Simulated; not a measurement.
**WO3 (P6/mmm): the dielectric response by several routes**

Aim: the electronic dielectric constant of WO3 (P6/mmm) by perturbation theory, a sum over states and the RPA step of G0W0.

Main program and level: unnamed code; linear response on LDA, plane waves, PAW.

This is a report of a sequence of runs, with most program output left out.

### 1. Starting point

Symmetry: P6/mmm, No. 191, hexagonal system. The conventional cell has a = 7.298 Å, b = 7.298 Å, c = 3.899 Å, α = 90.00°, β = 90.00°, γ = 120.00°. Nearest to W lie 6 O at 1.89 to 1.95 Å. O has 2 W at 1.95 Å nearest. Nearest to O lie 2 W at 1.89 Å. Farther neighbours and most contacts between anions are not listed.

The cell and positions come from the Crystallography Open Database and are kept as given unless a step says otherwise. Spin-orbit coupling is left out unless a step names it. The default PAW set here is soft_2. Its files were made with PBE.

### 2. Response to a homogeneous field

ε∞ sets how strongly the crystal screens. Perturbation theory gives it with local fields and without a sum over empty bands.

This step: dielectric response by perturbation theory, LDA, plane waves, PAW.

Contents of input.yaml:

```yaml
crystal:
  lattice:
    - [7.298, 0.0, 0.0]
    - [-3.649, 6.3202533968, 0.0]
    - [0.0, 0.0, 3.899]
  atoms:
    - { symbol: W, position: [0.5, 0.0, 0.0] }
    - { symbol: W, position: [0.5, 0.5, 0.0] }
    - { symbol: W, position: [0.0, 0.5, 0.0] }
    - { symbol: O, position: [0.5, 0.0, 0.5] }
    - { symbol: O, position: [0.5, 0.5, 0.5] }
    - { symbol: O, position: [0.0, 0.5, 0.5] }
    - { symbol: O, position: [0.212, 0.424, 0.0] }
    - { symbol: O, position: [0.788, 0.212, 0.0] }
    - { symbol: O, position: [0.576, 0.788, 0.0] }
    - { symbol: O, position: [0.788, 0.576, 0.0] }
    - { symbol: O, position: [0.212, 0.788, 0.0] }
    - { symbol: O, position: [0.424, 0.212, 0.0] }
kpoints:
  mp_grid: { grid: [6, 6, 6] }
hamiltonian:
  xc: lda
scf:
  occupations: { method: fixed }
dielectric: {}
```

Run with:

```console
dft run input.yaml --threads 3 --pin off --max-ram 92160MiB --backend cuda --events-out ev --progress --plain --runs-dir out --devices 1 --max-vram 13GiB
```

Elapsed: 2 min, on 1 × NVIDIA H100 80GB HBM3 (shared by 6 runs) with 3 threads of AMD EPYC 7R13 (Zen 3), shared host; peak memory 9.3 GiB.

Numbers from this step:

| Item | Value |
| --- | --- |
| stated error of ε∞ | 0.15 |

One over ε∞ averages 0.13, well under the quarter of exact exchange in PBE0, which by this rule of thumb may open the gap too far.

High-frequency dielectric tensor:

```
7.37 0.00 0.00
0.00 7.37 0.00
0.00 0.00 9.56
```

Born effective charge (e), principal values of the symmetric part by kind of site:

| atom | atoms with these values | low | middle | high | mean |
| --- | --- | --- | --- | --- | --- |
| W1 | 3 | 8.75 | 13.51 | 14.53 | 12.26 |
| O4 | 3 | -9.83 | -1.97 | -1.21 | -4.34 |
| O7 | 6 | -8.75 | -1.84 | -1.30 | -3.96 |

In full for O7:

```
-8.75  0.00  0.00
 0.00 -1.30  0.00
 0.00  0.00 -1.84
```

### 3. Independent-particle spectrum

The independent-particle spectrum shows where the oscillator strength lies, before excitons and local fields.

This step: independent-particle optics on LDA, plane waves, PAW.

Changes to input.yaml since step 2:

```diff
@@ -24,2 +24,4 @@
   occupations: { method: fixed }
-dielectric: {}
+  n_extra_bands: 123
+output:
+  optics: { e_range: [0, 25], de: 0.1, sigma: 0.2 }
```

Wall time 2.2 min (1 × NVIDIA H100 80GB HBM3 (shared by 6 runs) with 3 threads); peak memory 2.8 GiB; 5.1 min of CPU time.

Numbers from this step:

```yaml
eps_infinity_without_local_fields_xx_yy_zz: 7.750, 7.750, 9.872
electrons_in_the_f_sum_xx_yy_zz: 74.00, 74.00, 74.11
bands_in_the_explicit_sum_the_static_value_is_completed_to_all_bands: 171
```

The sum gives ε∞ = 7.75 and 9.87 without local fields.

Independent particles, no local fields, Gaussian width 0.2 eV. The ε₂ by photon energy; read off at these points:

| photon energy (eV) | xx=yy | zz |
| --- | --- | --- |
| 0.50 | 0 | 0 |
| 1.00 | 0 | 0.00631 |
| 1.50 | 0.253 | 7.93 |
| 1.70 | 1.82 | 12.3 |
| 2.00 | 4.44 | 10.7 |
| 2.50 | 3.94 | 7.97 |
| 3.00 | 4.00 | 6.82 |
| 3.50 | 11.4 | 6.48 |
| 3.80 | 15.5 | 6.28 |
| 4.00 | 14.2 | 6.15 |
| 4.50 | 10.9 | 5.97 |
| 5.00 | 5.24 | 6.42 |
| 5.50 | 2.49 | 2.94 |
| 6.00 | 1.32 | 0.609 |
| 6.50 | 1.13 | 0.189 |
| 7.00 | 1.50 | 1.65 |
| 7.50 | 1.38 | 3.06 |
| 8.00 | 0.815 | 3.78 |
| 8.40 | 1.33 | 5.20 |
| 8.50 | 1.59 | 4.97 |
| 9.00 | 2.23 | 3.23 |
| 9.50 | 2.23 | 2.96 |
| 10.00 | 3.40 | 2.09 |
| 10.20 | 3.74 | 1.83 |
| 10.50 | 3.21 | 1.71 |
| 11.00 | 2.82 | 1.54 |
| 11.50 | 2.14 | 1.50 |
| 12.00 | 1.55 | 1.01 |
| 12.50 | 1.41 | 1.22 |
| 13.00 | 1.44 | 0.975 |
| 13.50 | 1.46 | 1.05 |
| 14.00 | 1.64 | 1.42 |
| 14.50 | 1.55 | 1.56 |
| 15.00 | 1.38 | 1.32 |
| 15.50 | 1.27 | 1.12 |
| 16.00 | 1.29 | 1.02 |
| 16.50 | 1.06 | 0.924 |
| 17.00 | 1.07 | 1.01 |
| 17.50 | 1.05 | 0.995 |
| 18.00 | 1.23 | 1.04 |
| 18.50 | 1.29 | 0.944 |
| 19.00 | 1.55 | 0.982 |
| 19.50 | 1.51 | 1.56 |
| 20.00 | 1.36 | 1.54 |
| 20.50 | 1.59 | 1.54 |
| 21.00 | 1.21 | 1.27 |
| 21.50 | 0.865 | 1.12 |
| 22.00 | 0.919 | 0.900 |
| 22.50 | 0.937 | 0.825 |
| 23.00 | 0.861 | 0.898 |
| 23.50 | 0.844 | 0.956 |
| 24.00 | 0.661 | 0.888 |
| 24.50 | 0.680 | 0.731 |
| 25.00 | 0.647 | 0.685 |

The loss function has structure finer than the step of the table below, so its rows give means over 0.5 eV, whole bins alone (the curve runs from 0 to 25 eV). Peaks (eV: height): xx=yy 6.30: 0.907, 7.60: 0.597, 12.10: 0.628, 16.40: 0.681, 21.40: 1.05, 23.90: 1.16; zz 6.10: 2.12, 11.90: 0.847, 15.50: 0.734, 24.30: 1.01.

Independent particles, no local fields, Gaussian width 0.2 eV. Table of loss function by photon energy; means over each step:

| photon energy (eV) | xx=yy | zz |
| --- | --- | --- |
| 0.5 | 0 | 0 |
| 1.0 | 1.0e-5 | 6.5e-4 |
| 1.5 | 0.00512 | 0.0227 |
| 2.0 | 0.0354 | 0.0663 |
| 2.5 | 0.0440 | 0.0968 |
| 3.0 | 0.0344 | 0.114 |
| 3.5 | 0.0405 | 0.127 |
| 4.0 | 0.0667 | 0.143 |
| 4.5 | 0.0855 | 0.157 |
| 5.0 | 0.130 | 0.159 |
| 5.5 | 0.230 | 0.248 |
| 6.0 | 0.587 | 0.991 |
| 6.5 | 0.724 | 0.131 |
| 7.0 | 0.437 | 0.0888 |
| 7.5 | 0.514 | 0.153 |
| 8.0 | 0.249 | 0.173 |
| 8.5 | 0.177 | 0.204 |
| 9.0 | 0.240 | 0.297 |
| 9.5 | 0.221 | 0.340 |
| 10.0 | 0.209 | 0.473 |
| 10.5 | 0.293 | 0.580 |
| 11.0 | 0.355 | 0.622 |
| 11.5 | 0.469 | 0.671 |
| 12.0 | 0.607 | 0.760 |
| 12.5 | 0.585 | 0.643 |
| 13.0 | 0.536 | 0.619 |
| 13.5 | 0.497 | 0.454 |
| 14.0 | 0.482 | 0.428 |
| 14.5 | 0.543 | 0.526 |
| 15.0 | 0.601 | 0.573 |
| 15.5 | 0.606 | 0.687 |
| 16.0 | 0.623 | 0.653 |
| 16.5 | 0.651 | 0.588 |
| 17.0 | 0.589 | 0.544 |
| 17.5 | 0.518 | 0.522 |
| 18.0 | 0.490 | 0.524 |
| 18.5 | 0.453 | 0.507 |
| 19.0 | 0.493 | 0.375 |
| 19.5 | 0.559 | 0.415 |
| 20.0 | 0.603 | 0.466 |
| 20.5 | 0.605 | 0.590 |
| 21.0 | 0.840 | 0.687 |
| 21.5 | 1.01 | 0.855 |
| 22.0 | 0.882 | 0.918 |
| 22.5 | 0.896 | 0.859 |
| 23.0 | 0.954 | 0.774 |
| 23.5 | 1.00 | 0.812 |
| 24.0 | 1.10 | 0.919 |
| 24.5 | 0.977 | 0.966 |

### 4. RPA screening from the G0W0 run

Now the one-shot GW correction: screening in the RPA, then the self-energy of the levels asked for.

This step: G0W0 on LDA, plane waves, PAW.

Changes to input.yaml since step 3:

```diff
@@ -19,3 +19,3 @@
 kpoints:
-  mp_grid: { grid: [6, 6, 6] }
+  mp_grid: { grid: [3, 3, 4] }
 hamiltonian:
@@ -24,4 +24,7 @@
   occupations: { method: fixed }
-  n_extra_bands: 123
-output:
-  optics: { e_range: [0, 25], de: 0.1, sigma: 0.2 }
+gw:
+  n_empty_bands: 986
+  ecut_chi: 180.0
+  qp_bands: [v4, c4]
+  qp_kpoints: band_edges
+  screening: { model: contour_deformation }
```

Wall time 72 s (1 × NVIDIA H100 80GB HBM3 (shared by 6 runs) with 3 threads); peak memory 3.2 GiB.

This step gave:

| Item | Value |
| --- | --- |
| bands summed | 1034 |
| RPA ε∞ on this mesh (eigenvalues) | 8.556, 8.556, 15.86 |
| plane waves in the screening matrix | 975 |
| G0W0 gap on the mesh | 1.274 eV |
| k of the valence top | 0, 0, -0.5 |
| k of the conduction bottom | 0, 0, 0 |
| starting gap on the mesh | 0.4886 eV |
| least direct G0W0 gap on the computed points | 2.184 eV |

The gap on the mesh goes from 0.49 eV to 1.27 eV, a correction of +0.79 eV. Between the two edge states, bare exchange in place of the xc potential would open the gap by 9.71 eV, and correlation takes back 8.92 eV.

Mean over the mesh in bins of 0.25 1/Å. The static inverse dielectric function, diagonal by length of q+G:

| length of q+G (Å⁻¹) | static inverse dielectric function, diagonal |
| --- | --- |
| 0.33 | 0.195 |
| 0.53 | 0.247 |
| 0.77 | 0.337 |
| 1.24 | 0.501 |
| 1.49 | 0.570 |
| 1.74 | 0.633 |
| 2.00 | 0.686 |
| 2.51 | 0.768 |
| 2.76 | 0.799 |
| 2.99 | 0.825 |
| 3.25 | 0.848 |
| 3.75 | 0.882 |
| 4.01 | 0.895 |
| 4.25 | 0.907 |
| 4.50 | 0.918 |
| 4.99 | 0.936 |
| 5.25 | 0.944 |
| 5.50 | 0.951 |
| 5.75 | 0.958 |
| 6.25 | 0.970 |
| 6.50 | 0.974 |
| 6.75 | 0.978 |

### 5. The values together

Times are wall times on 1 × NVIDIA H100 80GB HBM3 (shared by 6 runs) with 3 threads of AMD EPYC 7R13 (Zen 3), shared host, good to a factor of about two.

| method | mesh | ε∞, low | middle | high | mean | time |
| --- | --- | --- | --- | --- | --- | --- |
| perturbation theory (local fields and xc kernel) | 6×6×6 (response on 1600 points) | 7.37 | 7.37 | 9.56 | 8.10 | 2 min |
| sum over states (no local fields) | 6×6×6 | 7.75 | 7.75 | 9.87 | 8.46 | 2.2 min |
| RPA with local fields, on the GW mesh | 3×3×4 | 8.56 | 8.56 | 15.86 | 10.99 | 72 s |

### 6. Outcome

- perturbation theory (local fields and xc kernel): 7.37, 7.37, 9.56
- sum over states (no local fields): 7.75, 7.75, 9.87
- RPA with local fields, on the GW mesh: 8.56, 8.56, 15.86

**Reading.** Mean Born effective charge: W1 12.26, O4 -4.34, O7 -3.96 e. The most distinct maxima of the ε₂ (xx=yy) lie at 3.8 and 10.2 eV, the highest at 3.8 eV. The most distinct maxima of the loss function (xx=yy) lie at 6.3, 12.1, 16.4, 21.4 and 23.9 eV, the highest at 23.9 eV. The sum without local fields gives 8.46 in the mean against 8.10 by perturbation theory; local fields lower ε∞ and the xc kernel gives part of it back, though the sum also carries the error of its own mesh. The RPA values on the 3×3×4 mesh average 1.36 times those of perturbation theory (means 10.99 and 8.10, which can hide unlike anisotropies). Without the xc kernel RPA should lie a little lower; it lies higher here. Perturbation theory sums its response on a denser mesh of its own, so the coarser sum of the GW run is the likely cause. LDA usually puts the gap too low, which tends to raise ε∞. Ions are clamped, so the lattice part of the static constant is not in these numbers.

[Paths, hosts, dates, memory and timing lines, banners, echoed tables and standing remarks are left out of the program output.]

[Logs are printed without paths, hosts, clocks, repeated set-up lines and the standing remarks that a program may print on its own settings, such as how far it seeks lower states.]

[Runs of the session that timed out or met a known fault of the program may be left out.]

[Cells called generated may have been cut or substituted from an entry of the Crystallography Open Database or the Materials Project.]

[Hosts, paths, dates, database ids (printed as entryN), source tags and the programs' standing remarks are cut or masked in the printed files.]
